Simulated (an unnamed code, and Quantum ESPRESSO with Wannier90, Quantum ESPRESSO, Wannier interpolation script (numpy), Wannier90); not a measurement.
**FeO: Hall conductivities by two programs**

The same cell of FeO goes through two programs. Which numbers are robust?

Program: unnamed code, and Quantum ESPRESSO with Wannier90. Level of theory: PBEsol, plane waves, spinors with spin–orbit coupling; Wannier interpolation. Results are calculated unless marked as measured.

The database entry behind the starting cell differs from later determinations by our own check (inexact against later determinations), so it need not match the best structure at ambient conditions.

## Step 1: The starting structure

Symmetry: Fm-3m, No. 225, cubic system. Conventional cell: a = 4.311 Å, b = 4.311 Å, c = 4.311 Å, α = 90.00°, β = 90.00°, γ = 90.00°. Fe has 6 O at 2.16 Å nearest. Nearest to O lie 6 Fe at 2.16 Å. Farther neighbours and most contacts between anions are not listed.

As a file:

```cif
data_structure
_symmetry_space_group_name_H-M 'Fm-3m'
_symmetry_Int_Tables_number 225
_cell_length_a 4.3108
_cell_length_b 4.3108
_cell_length_c 4.3108
_cell_angle_alpha 90.000
_cell_angle_beta 90.000
_cell_angle_gamma 90.000
_cell_volume 80.11
loop_
_atom_site_label
_atom_site_type_symbol
_atom_site_symmetry_multiplicity
_atom_site_Wyckoff_symbol
_atom_site_fract_x
_atom_site_fract_y
_atom_site_fract_z
_atom_site_occupancy
Fe1 Fe 4 a 0.00000 0.00000 0.00000 1
O1 O 4 b 0.50000 0.00000 0.00000 1
```

The cell is taken from the Crystallography Open Database. 

## Step 2: Self-consistent run, the unnamed code

Without spin–orbit coupling the anomalous Hall conductivity of a collinear magnet vanishes, so the run uses two-component states. It also sets the energy scale for the windows of the Wannier step. With the coupling on, the direction of the moments lowers the symmetry and decides which components may be finite. A path through the zone is solved too, as a test for the model.

Starting order: parallel moments, majority spin along (0.00, 0.00, 1.00).

input.yaml

```yaml
crystal:
  lattice:
    - [0.0, 2.1554, 2.1554]
    - [2.1554, 0.0, 2.1554]
    - [2.1554, 2.1554, 0.0]
  atoms:
    - { symbol: Fe, position: [0.0, 0.0, 0.0], spin: 4.0, spin_axis: [0.0, 0.0, 1.0] }
    - { symbol: O, position: [0.5, 0.5, 0.5] }
kpoints:
  mp_grid: { grid: [8, 8, 8] }
  band_path:
    path:
      - [0.0, 0.0, 0.0]
      - [0.5, 0.0, 0.5]
      - [0.625, 0.25, 0.625]
      - [0.375, 0.375, 0.75]
      - [0.0, 0.0, 0.0]
      - [0.5, 0.5, 0.5]
    npoints: 15
scf:
  occupations: { method: fermi_dirac, width: 0.05 }
  n_extra_bands: 8
  max_iter: 120
hamiltonian:
  xc: pbesol
  pseudopotentials: { kind: nc_fr }
magnetization:
  noncollinear: true
  spin_orbit: true
basis:
  ecutwfc: 980.0
output:
  write_bands: true
  eigenvalues: true
checkpoint:
  write: ck
```

Launch:

```console
dft run input.yaml --threads 2 --pin off --max-ram 6144MiB --backend cpu --events-out ev --progress --plain --runs-dir out
```

Numbers of over 12 decimals in the logs are rounded to 6 here.

The log of the run:

```text
Warning: basis.ecutwfc = 980 eV is below the records' recommended 1224.512381 eV, and the density's cutoff is lower with it unless basis.ecutrho_ratio is high enough to keep the records' density cutoff: compare with a run at a higher cutoff
scf.n_extra_bands = 8 over 22 filled bands (N_el = 22.0): the run solves 30 bands
Engine: dft, x86_64-unknown-linux-gnu
Pseudopotentials: kind: nc_fr
[...]
k-point 0: bands = [... 18 lower, 11.1594, 11.1744, 11.1893, 13.7856, 13.8072, 13.8363, 14.4592, 14.7114, ... 4 higher]
  k-point 1: bands = [... 18 lower, 10.9735, 11.8439, 11.8523, 13.9618, 13.9924, 14.0168, 15.1827, 15.1885, ... 4 higher]
  k-point 2: bands = [... 18 lower, 11.2987, 12.9579, 12.9676, 14.3102, 14.3926, 14.4086, 16.1457, 16.1530, ... 4 higher]
  k-point 58: bands = [... 18 lower, 11.5629, 11.5855, 11.6281, 12.3816, 15.2802, 15.3097, 15.3724, 15.6891, ... 4 higher]
[key lines of the parts left out:]
SCF converged after 10 iterations
Magnetization: |M| = 3.9999 μB,  M = (+0.0000, -0.0000, +3.9999) μB
Free energy (F): -3854.874756 eV
Fermi energy:    14.567321 eV
```

It took 9.9 s on 2 threads of Intel Xeon 6975P-C (Granite Rapids), shared host; peak memory 0.47 GiB.

This step gave:

```
Fermi energy  : 14.57 eV
magnetization : 4.000 μB
```

The run ends ferromagnetic, in the typed pattern.

The cutoff lies under the one recommended for these potentials, to save time; total energies need not be converged at it.

## Step 3: Overlaps and projections

The dense sums are done on a tight-binding model made from this coarse mesh. The frozen window covers the Fermi energy, where the model has to be best; the outer window reaches high to give the trial orbitals states to project on.

Trial orbitals: Fe 4s, Fe 3d, O 2s and O 2p (20 spinor functions). The windows are counted from the Fermi energy of the run before: outer to 13.5 eV above it, frozen to 0.3 eV.

input.yaml, the sections that differ from step 2:

```yaml
kpoints:
  mp_grid: { grid: [8, 8, 8] }
checkpoint:
  read: ck
  post_process_only: true
output:
  wannier:
    kmesh: [6, 6, 6]
    projections:
      - { species: Fe, l: s, shell: 4 }
      - { species: Fe, l: d, shell: 3 }
      - { species: O, l: s, shell: 2 }
      - { species: O, l: p, shell: 2 }
    seedname: w
    disentanglement: { window: [-6.36, 28.04], frozen_window: [-6.36, 14.86] }
# crystal, scf, hamiltonian, magnetization, basis: as in step 2
```

The log of the run:

```text
[...]
Crystal: 2 atoms, lattice volume = 20.027 Å³
Basis set: ecut = 980 eV, 1411 PW (Γ)
Bands: 30, of which v1, the nominal top of the filled ones, is band 22 counted from 1 (21 counted from 0)
Symmetry: 8 space group operations + 8 with time reversal
[...]
k-points: 59 of 512 (time reversal used)
Projection manifold: j_resolved (fully-relativistic pseudo-atomic orbitals)
[...]
--- Band table (eV; the first three rows and the last of 59) ---
  k-point 0: bands = [... 18 lower, 11.1594, 11.1744, 11.1893, 13.7856, 13.8072, 13.8363, 14.4592, 14.7114, ... 4 higher]
  k-point 1: bands = [... 18 lower, 10.9735, 11.8439, 11.8523, 13.9618, 13.9924, 14.0168, 15.1827, 15.1885, ... 4 higher]
  k-point 2: bands = [... 18 lower, 11.2987, 12.9579, 12.9676, 14.3102, 14.3926, 14.4086, 16.1457, 16.1530, ... 4 higher]
  k-point 58: bands = [... 18 lower, 11.5629, 11.5855, 11.6281, 12.3816, 15.2802, 15.3097, 15.3724, 15.6891, ... 4 higher]
[key lines of the parts left out:]
Magnetization: |M| = 3.9999 μB,  M = (-0.0000, -0.0000, +3.9999) μB
Free energy (F): -3854.874756 eV
Fermi energy:    14.567321 eV
```

Wall time 13 s (2 threads); peak memory 0.75 GiB.

The run warns that some states missed the solver's threshold; the test on the path below shows whether that reached the model.

The run wrote the overlaps, projections and energies for the next step.

## Step 4: Interpolation on dense meshes

Now the model is summed over the zone. Several meshes show the convergence; the finer ones use the symmetry of the state to skip equivalent points.

A script picks the subspace from the projections, lowers the spread by a short descent, and takes spin and orbital operators from the orthonormalised projections. Pairs of states closer than 0.02 eV are damped in the spin and orbital sums (the key broadening serves the optics alone). Meshes are rounded to multiples of the Wannier mesh, and the results are averaged over the point group, which imposes its zeros and equalities. The tops of the windows are set anew from the energies on the Wannier mesh. Vectors are given as (σ_yz, σ_zx, σ_xy). The axis is that of the majority spin, which the programs print as a positive magnetization (up less down electrons); the magnetic moment of electrons points against their spin, so papers that count along it give the other sign.

berry.in

```
seed = w
model = projections
fermi_energy = 14.56732
temperature = 300
threads = 2
electrons = 14
moments = -0.000 0.000 3.474  0.000 0.000 0.738
meshes = 42 42 42  84 84 84  126 126 126
reduce_mesh = true
outer_window = -6.36 27.65
frozen_window = -6.36 15.11
subspace_iterations = 15
spread_steps = 150
start = atomic
broadening = 0.2
plane = -0.5 -0.0 -0.5  1 0 0  0 0 1
plane_points = 61
node_window = 0.2
node_mesh = 14
tight_binding_limit = true
bands_file = bands.tsv
path = 0 0 0  0.5 0 0.5  0.625 0.25 0.625  0.375 0.375 0.75  0 0 0  0.5 0.5 0.5
check_window = 0.54
```

Launch:

```console
python berry.py berry.in
```

The log of the run:

```text
Wannier interpolation of Berry-phase quantities

 bands 34, functions 20, k-points 216 (6 6 6), neighbours 8
 states in the outer window: 20 to 25; frozen: 14 to 19
 subspace: Omega_I = 12.7856 A^2 after 15 iterations; least singular value of the projections 4.08e-01; spread descent 17 steps; share on the trial orbitals 0.9934
 total spread 14.8764 A^2
   n      centre (A)                     spread (A^2)
   1    0.0000    0.0000    0.0000     1.9315
   2    0.0000    0.0000    0.0000     2.0277
   3    0.0000    0.0000    0.0000     0.4501
   4    0.0000    0.0000    0.0000     0.4825
   5    0.0000    0.0000    0.0000     0.5144
   6    0.0000    0.0000    0.0000     0.6547
[...]
sums are averaged over 16 operations of the point group (8 with time reversal)
 Fermi level of the model for 14 electrons at 300 K: 14.5585 eV (-9 meV from the typed one)

 bands on the path within 0.54 eV of the Fermi level: miss against the run's own, r.m.s. 7.4 meV, largest 36 meV (273 levels)
 model ready after 12 s

 anomalous Hall conductivity at the Fermi level (S/cm)
   mesh            T = 0: yz          zx          xy    |  T: yz          zx          xy       seconds   points summed
   42   42   42          0.0         0.0      -175.1  |         0.0         0.0      -174.3      22.2     74088
   84   84   84          0.0         0.0      -222.2  |         0.0         0.0      -209.8      15.8     52704
  126  126  126          0.0         0.0      -148.7  |         0.0         0.0      -196.6      46.3    156816
 mesh 42 42 42: spin Hall z:xy x:yz y:zx     -80.3       8.6      15.3; orbital    -283.9    -259.9    -286.6; Nernst   0.000   0.000   0.407
 mesh 84 84 84: spin Hall z:xy x:yz y:zx     -85.7       8.8      15.6; orbital    -284.2    -249.5    -276.0; Nernst   0.000   0.000  -0.630
 mesh 126 126 126: spin Hall z:xy x:yz y:zx     -82.6       8.6      15.6; orbital    -284.7    -255.1    -279.6; Nernst   0.000   0.000  -0.198
 without the off-diagonal position elements, mesh 84 84 84, at T:         0.0         0.0      -205.6
 largest part removed by the averaging on the shifted mesh 42 42 42 (noise of model and mesh): ahc 8, shc 6, ohc 24

 at the Fermi level, T = 300 K: states below 14.000, density of states 1.260 /eV a cell
 anomalous Nernst conductivity yz zx xy (A/(m K)):     0.000     0.000    -0.198
 plasma energies xx yy zz (eV):    4.342    4.342    4.264
 spin moment of the model (muB):    0.000    0.000    4.004
 orbital moment about the atoms (muB):   0.0000   0.0000   0.0748
 spin Hall conductivity ((hbar/e) S/cm); rows current, columns field
   x         0.0        0.0        0.0
             0.0        0.0        8.6
             0.0      -15.6        0.0
   y         0.0        0.0       -8.6
             0.0        0.0        0.0
            15.6        0.0        0.0
   z         0.0      -82.6        0.0
            82.6        0.0        0.0
             0.0        0.0        0.0
 orbital (atom-centred) Hall conductivity ((hbar/e) S/cm); rows current, columns field
   x         0.0        0.0        0.0
             0.0        0.0     -255.1
             0.0      279.6        0.0
   y         0.0        0.0      255.1
             0.0        0.0        0.0
          -279.6        0.0        0.0
   z         0.0     -284.7        0.0
           284.7        0.0        0.0
             0.0        0.0        0.0
[...]
curvature map on 61 x 61 points: largest |Omega| x y z (A^2)      724.9      702.7      743.6

 touching points of neighbouring bands within 0.2 eV: 40 found (5 s; the search isn't exhaustive)
    k (fractional)              lower band  E-EF (eV)  Chern number
   0.0070   0.0070   0.0004       18       0.157 line or unresolved
  -0.1565  -0.0487  -0.2052       15      -0.084 line or unresolved
  -0.0487  -0.1565  -0.2052       15      -0.084 line or unresolved
  -0.3278  -0.3278  -0.3319       15       0.120 line or unresolved
   0.3278   0.3278   0.3319       15       0.120 line or unresolved
   0.0040   0.0040   0.3319       15       0.120 line or unresolved
  -0.0040  -0.0040  -0.3319       15       0.120 line or unresolved
   0.2526  -0.4081  -0.1555       14       0.004 line or unresolved
  -0.4081   0.2526  -0.1555       14       0.004 line or unresolved
   0.4954  -0.2499   0.2455       14      -0.050 line or unresolved
  -0.2499   0.4954   0.2455       14      -0.050 line or unresolved
   0.3898   0.2545  -0.3557       14       0.033 line or unresolved
   0.2545   0.3898  -0.3557       14       0.033 line or unresolved
  -0.3643   0.2582  -0.1061       14       0.082 line or unresolved
   0.2582  -0.3643  -0.1061       14       0.082 line or unresolved
  -0.4957  -0.2499   0.2544       14      -0.050 line or unresolved
  -0.2499  -0.4957   0.2544       14      -0.050 line or unresolved
   0.4416   0.2506  -0.3079       14      -0.031 line or unresolved
   0.2506   0.4416  -0.3079       14      -0.031 line or unresolved
  -0.4990  -0.2499   0.2511       14      -0.050 line or unresolved
  -0.2499  -0.4990   0.2511       14      -0.050 line or unresolved
   0.2499  -0.4786  -0.2287       14      -0.048 line or unresolved
  -0.4786   0.2499  -0.2287       14      -0.048 line or unresolved
  -0.2499  -0.4773   0.2728       14      -0.048 line or unresolved
  -0.4773  -0.2499   0.2728       14      -0.048 line or unresolved
   0.4625   0.2501  -0.2874       14      -0.043 line or unresolved
   0.2501   0.4625  -0.2874       14      -0.043 line or unresolved
   0.2503  -0.4518  -0.2015       14      -0.038 line or unresolved
  -0.4518   0.2503  -0.2015       14      -0.038 line or unresolved
   0.4918   0.2499  -0.2584       14      -0.050 line or unresolved
   0.2499   0.4918  -0.2584       14      -0.050 line or unresolved
  -0.4929  -0.2499   0.2572       14      -0.050 line or unresolved
  -0.2499  -0.4929   0.2572       14      -0.050 line or unresolved
  -0.4667   0.2500  -0.2167       14      -0.044 line or unresolved
   0.2500  -0.4667  -0.2167       14      -0.044 line or unresolved
   0.3891  -0.2546   0.1345       14       0.034 line or unresolved
  -0.2546   0.3891   0.1345       14       0.034 line or unresolved
   0.2499   0.4996  -0.2505       14      -0.050 line or unresolved
   0.4996   0.2499  -0.2505       14      -0.050 line or unresolved
   0.4419  -0.2505   0.1914       14      -0.031 line or unresolved

 done after 113 s
```

The job ended after 1.9 min (2 threads; peak memory 0.36 GiB; 3.6 min of CPU time).

The model follows the run's bands within 0.54 eV of the Fermi energy to 7.4 meV r.m.s. and 36 meV at worst, inside the 50 and 400 meV that were set as limits.

On the meshes from coarse to fine the Hall conductivity along the spin axis at 300 K reads -174, -210 and -197 S/cm. The last step changes it by about 7 %.

On the meshes from coarse to fine the spin Hall component z:xy at 300 K reads -80, -86 and -83 (hbar/e) S/cm. The last step changes it by about 4 %.

T = 300 K, mesh [126, 126, 126]; the frozen window ends at +0.5 eV, and values beyond are untested. The anomalous Hall conductivity, xy by shift of the Fermi energy, zero at the neutral filling:

| shift of the Fermi energy (eV) | anomalous Hall conductivity, xy (S/cm) |
| --- | --- |
| -1.50 | -1.3 |
| -1.35 | -2.3 |
| -1.20 | -2.8 |
| -1.05 | -1.3 |
| -0.95 | 2.5 |
| -0.80 | 0.1 |
| -0.65 | -16.4 |
| -0.50 | -185 |
| -0.35 | -209 |
| -0.20 | -172 |
| -0.05 | -190 |
| 0.00 | -197 |
| 0.05 | -165 |
| 0.20 | -117 |
| 0.35 | -474 |
| 0.50 | -535 |
| 0.65 | -242 |
| 0.80 | -81.6 |
| 0.95 | 68.2 |
| 1.05 | 75.4 |
| 1.20 | 77.1 |
| 1.35 | 39.2 |
| 1.50 | 25.1 |

T = 300 K, mesh [126, 126, 126]; the frozen window ends at +0.5 eV, and values beyond are untested. The spin Hall conductivity, z:xy by shift of the Fermi energy, zero at the neutral filling:

| shift of the Fermi energy (eV) | spin Hall conductivity, z:xy ((hbar/e) S/cm) |
| --- | --- |
| -1.50 | -18.2 |
| -1.40 | -18 |
| -1.30 | -18.3 |
| -1.20 | -18.6 |
| -1.10 | -18 |
| -1.00 | -19.3 |
| -0.90 | -20.2 |
| -0.80 | -17.6 |
| -0.65 | -20.6 |
| -0.55 | -61.6 |
| -0.45 | -84.3 |
| -0.35 | -89.3 |
| -0.25 | -83.7 |
| -0.15 | -72.1 |
| -0.05 | -73.9 |
| 0.00 | -82.6 |
| 0.05 | -81.6 |
| 0.15 | -73.9 |
| 0.25 | -149 |
| 0.35 | -246 |
| 0.45 | -309 |
| 0.55 | -246 |
| 0.65 | -156 |
| 0.80 | -58.4 |
| 0.90 | 2.4 |
| 1.00 | 14.4 |
| 1.10 | 15.4 |
| 1.20 | 13.9 |
| 1.30 | 5.9 |
| 1.40 | -5.2 |
| 1.50 | -9.6 |

## Step 5: The state with spin–orbit coupling, Quantum ESPRESSO

The second program starts from the same cell and the same pattern of moments (typed as fractions of the valence charge, somewhat larger).

Starting order: parallel moments, majority spin along (0.00, 0.00, 1.00).

scf.in

```
&control
  calculation = 'scf', prefix = 'w', outdir = './tmp', pseudo_dir = './pseudo'
/
&system
  ibrav = 0, nat = 2, ntyp = 2
  ecutwfc = 77
  occupations = 'smearing', smearing = 'fd', degauss = 0.003675
  nbnd = 31
  noncolin = .true., lspinorb = .true.
  starting_magnetization(1) = 0.375, angle1(1) = 0.0000, angle2(1) = 0.0000
/
&electrons
  conv_thr = 1e-09, mixing_beta = 0.4, mixing_mode = 'plain', electron_maxstep = 100
/
CELL_PARAMETERS angstrom
 0.00000000 2.15540000 2.15540000
 2.15540000 0.00000000 2.15540000
 2.15540000 2.15540000 0.00000000
ATOMIC_SPECIES
 Fe 1.0 Fe.upf
 O 1.0 O.upf
ATOMIC_POSITIONS crystal
 Fe 0.00000000 0.00000000 0.00000000
 O 0.50000000 0.50000000 0.50000000
K_POINTS automatic
 8 8 8 0 0 0
```

Launch:

```console
OMP_NUM_THREADS=1 mpirun -n 2 pw.x -nk 2 -in scf.in > scf.out
```

The log of the run:

```text
[excerpt: banner, timings and solver notes left out]
Program PWSCF v.7.5 starts
     bravais-lattice index     =            0
     lattice parameter (alat)  =       5.7603  a.u.
     unit-cell volume          =     135.1482 (a.u.)^3
     number of atoms/cell      =            2
     number of atomic types    =            2
     number of electrons       =        22.00
     number of Kohn-Sham states=           31
[...]
Called by *egterg:
     Called by h_psi:
     General routines
     Parallel routines
=------------------------------------------------------------------------------=
   JOB DONE.
=------------------------------------------------------------------------------=
=------------------------------------------------------------------------------=
   JOB DONE.
=------------------------------------------------------------------------------=
[key lines of the parts left out:]
total magnetization       =    -0.00    -0.00     4.00 Bohr mag/cell
!    total energy              =    -283.33796101 Ry
the Fermi energy is    14.5662 ev
convergence has been achieved in  10 iterations
```

Numbers from this step:

```
Fermi energy           : 14.57 eV
magnetization          : 0, 0, 4 μB
absolute magnetization : 4.01 μB
```

The run ends ferromagnetic, in the typed pattern.

## Step 6: Non-self-consistent run

This interface needs every point of a uniform mesh, without symmetry, and many empty states for the outer window.

nscf.in

```
&control
  calculation = 'nscf', prefix = 'w', outdir = './tmp', pseudo_dir = './pseudo', verbosity = 'low'
/
&system
  ibrav = 0, nat = 2, ntyp = 2
  ecutwfc = 77
  occupations = 'smearing', smearing = 'fd', degauss = 0.003675
  nbnd = 40
  noncolin = .true., lspinorb = .true.
  starting_magnetization(1) = 0.375, angle1(1) = 0.0000, angle2(1) = 0.0000
  nosym = .true., noinv = .true.
/
&electrons
  conv_thr = 1e-09, mixing_beta = 0.4, mixing_mode = 'plain', electron_maxstep = 100, diago_full_acc = .true.
/
CELL_PARAMETERS angstrom
 0.00000000 2.15540000 2.15540000
 2.15540000 0.00000000 2.15540000
 2.15540000 2.15540000 0.00000000
ATOMIC_SPECIES
 Fe 1.0 Fe.upf
 O 1.0 O.upf
ATOMIC_POSITIONS crystal
 Fe 0.00000000 0.00000000 0.00000000
 O 0.50000000 0.50000000 0.50000000
K_POINTS crystal
216
 0.0000000000 0.0000000000 0.0000000000 0.00462963
 0.0000000000 0.0000000000 0.1666666667 0.00462963
 0.0000000000 0.0000000000 0.3333333333 0.00462963
 ... (the rest of the uniform mesh)
```

Launch:

```console
OMP_NUM_THREADS=1 mpirun -n 2 pw.x -nk 2 -in nscf.in > nscf.out
```

The log of the run:

```text
[excerpt: banner, timings and solver notes left out]
[banner, memory and clock lines left out]
     bravais-lattice index     =            0
     lattice parameter (alat)  =       5.7603  a.u.
     unit-cell volume          =     135.1482 (a.u.)^3
     number of atoms/cell      =            2
     number of atomic types    =            2
     number of electrons       =        22.00
     number of Kohn-Sham states=           40
     kinetic-energy cutoff     =      77.0000  Ry
     charge density cutoff     =     308.0000  Ry
[...]
new r_m :   0.2917 (alat units)  1.6802 (a.u.) for type    2
     The potential is recalculated from file :
     ./tmp/w.save/charge-density
     Starting wfcs are   28 randomized atomic wfcs +   12 random wfcs
     Band Structure Calculation
     End of band structure calculation
     Number of k-points >= 100: set verbosity='high' to print the bands.
     the Fermi energy is    14.5668 ev
     (compare with:    14.5662 eV, computed in scf)
     XML data file, pseudopotentials, collected wavefunctions
```

(Continued in part 2 of 2.)

[Logs and program files are shortened in this print: banners, set-up blocks, solver, clock and traceback lines can be left out without a mark of their own.]

[Logs are printed without paths, hosts, clocks, repeated set-up lines and the standing remarks that a program may print on its own settings, such as how far it seeks lower states.]

[Hosts, paths, dates, database ids (printed as entryN), source tags and the programs' standing remarks are cut or masked in the printed files.]

[Where a cell is said to come from a database of computed structures, the database is the Materials Project.]

[Lattice constants of own cells that a recipe calls measured were typed without a cited source.]
